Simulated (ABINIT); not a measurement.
**SiC (F-43m): G0W0 in ABINIT against the bands in the screening**

Aim: move the bands in the screening of a G0W0 run on SiC (F-43m) over a wide range.

Main program and level: ABINIT 10.8.3; PBE and many-body steps on it, plane waves.

Most raw output is cut from this account.

## (1) The starting structure

The structure is cubic, space group F-43m (No. 216). Conventional cell: a = 4.358 Å, b = 4.358 Å, c = 4.358 Å, α = 90.00°, β = 90.00°, γ = 90.00°. Si has 4 C at 1.89 Å nearest. Nearest to C lie 4 Si at 1.89 Å. Farther neighbours are not listed.

The cell and positions come from the Crystallography Open Database and are kept as given unless a step says otherwise.

## (2) Screening, 6×6×6 mesh, 12 bands, screening to 130.6 eV

This step: ABINIT 10.8.3; RPA screening on PBE, plane waves, norm-conserving pseudopotentials.

The RPA dielectric matrix is built and inverted for each q.

Input file run.abi:

```
acell 3*1.0 Angstrom
rprim 
  -0.000000000000 2.179000000000 2.179000000000
  2.179000000000 -0.000000000000 2.179000000000
  2.179000000000 2.179000000000 -0.000000000000
ntypat 2
znucl 14 6
natom 2
typat 1 2
xred 
  0.000000000000 0.000000000000 0.000000000000
  0.250000000000 0.250000000000 0.250000000000
pp_dirpath "pseudos"
pseudos "Si.upf, C.upf"
ecut 37
ngkpt 6 6 6
nshiftk 1
shiftk 0 0 0
kptopt 1
chksymbreak 0
istwfk *1
occopt 1
irdwfk 1
optdriver 3
nband 12
ecuteps 4.8
inclvkb 2
awtr 1
symchi 1
indata_prefix "in"
outdata_prefix "out"
tmpdata_prefix "tmp"
```

Run with:

```
OMP_NUM_THREADS=1 mpirun -n 4 abinit run.abi > log
```

Run time: 3.6 s. Hardware: 4 MPI ranks of Arm Neoverse V2, shared host; peak memory 0.39 GiB; 14 s of CPU time.

This step gave:

```yaml
eps_infinity_with_local_fields_on_this_mesh_along_the_program_s_q_direction: 7.061
the_same_without_local_fields: 7.698
plasma_frequency: 23.09 eV
plane_waves_in_the_screening_matrix: 65
```

Local fields lower ε∞ by 8 %.

## (3) 12 bands

The self-energy is evaluated for the states that the input lists, and the levels follow from it, in one-shot runs by the linearised quasiparticle equation.

This step: G0W0 on PBE, plane waves, norm-conserving pseudopotentials.

run.abi: that of step 2 with these lines changed.

```diff
@@ -23,8 +23,17 @@
 irdwfk 1
-optdriver 3
-nband 12
+optdriver 4
+nband 19
+gwcalctyp 0
+ecutsigx 37
+symsigma 1
+nkptgw 2
+kptgw 
+  0.0000000000 0.0000000000 0.0000000000
+  0.5000000000 0.5000000000 0.0000000000
+bdgw 
+  2 8
+  3 6
 ecuteps 4.8
-inclvkb 2
-awtr 1
-symchi 1
+irdscr 1
+ppmodel 1
 indata_prefix "in"
```

Run time: 2.1 s. Hardware: 4 MPI ranks; peak memory 0.12 GiB; 8.2 s of CPU time.

Numbers from this step:

```
G0W0 gap on the points computed              : 1.959 eV
starting gap on the mesh                     : 1.361 eV
k of the valence top                         : 0, 0, 0
k of the conduction bottom                   : 0.5, 0.5, 0
Z at the valence top                         : 0.798
Z at the conduction bottom                   : 0.825
least direct G0W0 gap on the computed points : 5.572 eV
```

The gap on the mesh goes from 1.36 eV to 1.96 eV, a correction of +0.60 eV.

## (4) Screening, 6×6×6 mesh, 19 bands, screening to 130.6 eV

This step: RPA screening on PBE, plane waves, norm-conserving pseudopotentials.

run.abi: that of step 3 with these lines changed.

```diff
@@ -23,17 +23,8 @@
 irdwfk 1
-optdriver 4
+optdriver 3
 nband 19
-gwcalctyp 0
-ecutsigx 37
-symsigma 1
-nkptgw 2
-kptgw 
-  0.0000000000 0.0000000000 0.0000000000
-  0.5000000000 0.5000000000 0.0000000000
-bdgw 
-  2 8
-  3 6
 ecuteps 4.8
-irdscr 1
-ppmodel 1
+inclvkb 2
+awtr 1
+symchi 1
 indata_prefix "in"
```

It took 5.6 s on 4 MPI ranks; peak memory 0.43 GiB; 22 s of CPU time.

This step gave:

| Quantity | Value |
| --- | --- |
| ε∞ with local fields, on this mesh, along the program's q direction | 7.076 |
| the same without local fields | 7.729 |
| plasma frequency | 23.09 eV |
| plane waves in the screening matrix | 65 |

## (5) 19 bands

This step: G0W0 on PBE, plane waves, norm-conserving pseudopotentials.

run.abi: that of step 4 with these lines changed.

```diff
@@ -23,8 +23,17 @@
 irdwfk 1
-optdriver 3
+optdriver 4
 nband 19
+gwcalctyp 0
+ecutsigx 37
+symsigma 1
+nkptgw 2
+kptgw 
+  0.0000000000 0.0000000000 0.0000000000
+  0.5000000000 0.5000000000 0.0000000000
+bdgw 
+  2 8
+  3 6
 ecuteps 4.8
-inclvkb 2
-awtr 1
-symchi 1
+irdscr 1
+ppmodel 1
 indata_prefix "in"
```

It took 2.1 s on 4 MPI ranks; peak memory 0.12 GiB.

This step gave:

```yaml
g0w0_gap_on_the_points_computed: 1.898 eV
starting_gap_on_the_mesh: 1.361 eV
k_of_the_valence_top: 0, 0, 0
k_of_the_conduction_bottom: 0.5, 0.5, 0
z_at_the_valence_top: 0.799
z_at_the_conduction_bottom: 0.824
least_direct_g0w0_gap_on_the_computed_points: 5.536 eV
```

Against the run before, the gap moves by −0.061 eV.

## (6) Screening, 6×6×6 mesh, 40 bands, screening to 130.6 eV

This step: RPA screening on PBE, plane waves, norm-conserving pseudopotentials.

run.abi: that of step 5 with these lines changed.

```diff
@@ -23,17 +23,8 @@
 irdwfk 1
-optdriver 4
-nband 19
-gwcalctyp 0
-ecutsigx 37
-symsigma 1
-nkptgw 2
-kptgw 
-  0.0000000000 0.0000000000 0.0000000000
-  0.5000000000 0.5000000000 0.0000000000
-bdgw 
-  2 8
-  3 6
+optdriver 3
+nband 40
 ecuteps 4.8
-irdscr 1
-ppmodel 1
+inclvkb 2
+awtr 1
+symchi 1
 indata_prefix "in"
```

The job ended after 10 s (4 MPI ranks; peak memory 0.49 GiB).

Numbers from this step:

* ε∞ with local fields, on this mesh, along the program's q direction: 7.089
* the same without local fields: 7.742
* plasma frequency: 23.09 eV
* plane waves in the screening matrix: 65

## (7) 40 bands

This step: G0W0 on PBE, plane waves, norm-conserving pseudopotentials.

run.abi: that of step 6 with these lines changed.

```diff
@@ -23,8 +23,17 @@
 irdwfk 1
-optdriver 3
-nband 40
+optdriver 4
+nband 19
+gwcalctyp 0
+ecutsigx 37
+symsigma 1
+nkptgw 2
+kptgw 
+  0.0000000000 0.0000000000 0.0000000000
+  0.5000000000 0.5000000000 0.0000000000
+bdgw 
+  2 8
+  3 6
 ecuteps 4.8
-inclvkb 2
-awtr 1
-symchi 1
+irdscr 1
+ppmodel 1
 indata_prefix "in"
```

Elapsed: 2.1 s, on 4 MPI ranks; peak memory 0.12 GiB; 8.3 s of CPU time.

This step gave:

| Quantity | Value |
| --- | --- |
| G0W0 gap on the points computed | 1.842 eV |
| starting gap on the mesh | 1.361 eV |
| k of the valence top | 0, 0, 0 |
| k of the conduction bottom | 0.5, 0.5, 0 |
| least direct G0W0 gap on the computed points | 5.498 eV |

Against the run before, the gap moves by −0.056 eV.

## (8) The runs together

Times are wall times on 4 MPI ranks of Arm Neoverse V2, shared host, good to a factor of about two. A run's time includes the screening step that it read.

```tsv
run	mesh	bands	screening cutoff (eV)	DFT gap (eV)	gap on the mesh (eV)	direct (eV)	ε∞ used	time
12 bands	6×6×6	19	130.6	1.361	1.959	5.572	7.06	5.8 s
19 bands	6×6×6	19	130.6	1.361	1.898	5.536	7.08	7.7 s
40 bands	6×6×6	19	130.6	1.361	1.842	5.498	7.09	12 s
```

## (9) What came out

```
12 bands     : 1.959 eV
19 bands     : 1.898 eV
40 bands     : 1.842 eV
known limits : not at the basis limit
```

The setting moved: bands in the screening. From 12 bands to 40 bands the gap moves by −0.12 eV, for 2.2 times the time. The last step still moves it by −0.056 eV. Bands and screening cutoff are coupled, so a series along one setting does not show full convergence. Bands and cutoff are finite, so the gap is not at the basis limit. The miss can reach some tenths of an eV and take either sign; the mesh is an error of its own. In the G0W0 runs levels were corrected at 2 k points alone, so a gap called «on the mesh» is the least over those, and an edge elsewhere would be missed.

[Paths, hosts, dates, memory and timing lines, banners, echoed tables and standing remarks are left out of the program output.]

[Logs are printed without paths, hosts, clocks, repeated set-up lines and the standing remarks that a program may print on its own settings, such as how far it seeks lower states.]

[Runs of the session that timed out or met a known fault of the program may be left out.]

[Hosts, paths, dates, database ids (printed as entryN), source tags and the programs' standing remarks are cut or masked in the printed files.]

[G0W0 gaps are taken among the corrected bands and points alone; a level outside them can change the order at an edge.]

[Where the unnamed code stands beside ABINIT at settings called matched, ABINIT's density can come from a denser mesh and the files from another edition; pairs whose starting gaps differed by over 0.03 eV were left out, so agreement reads better than it is.]
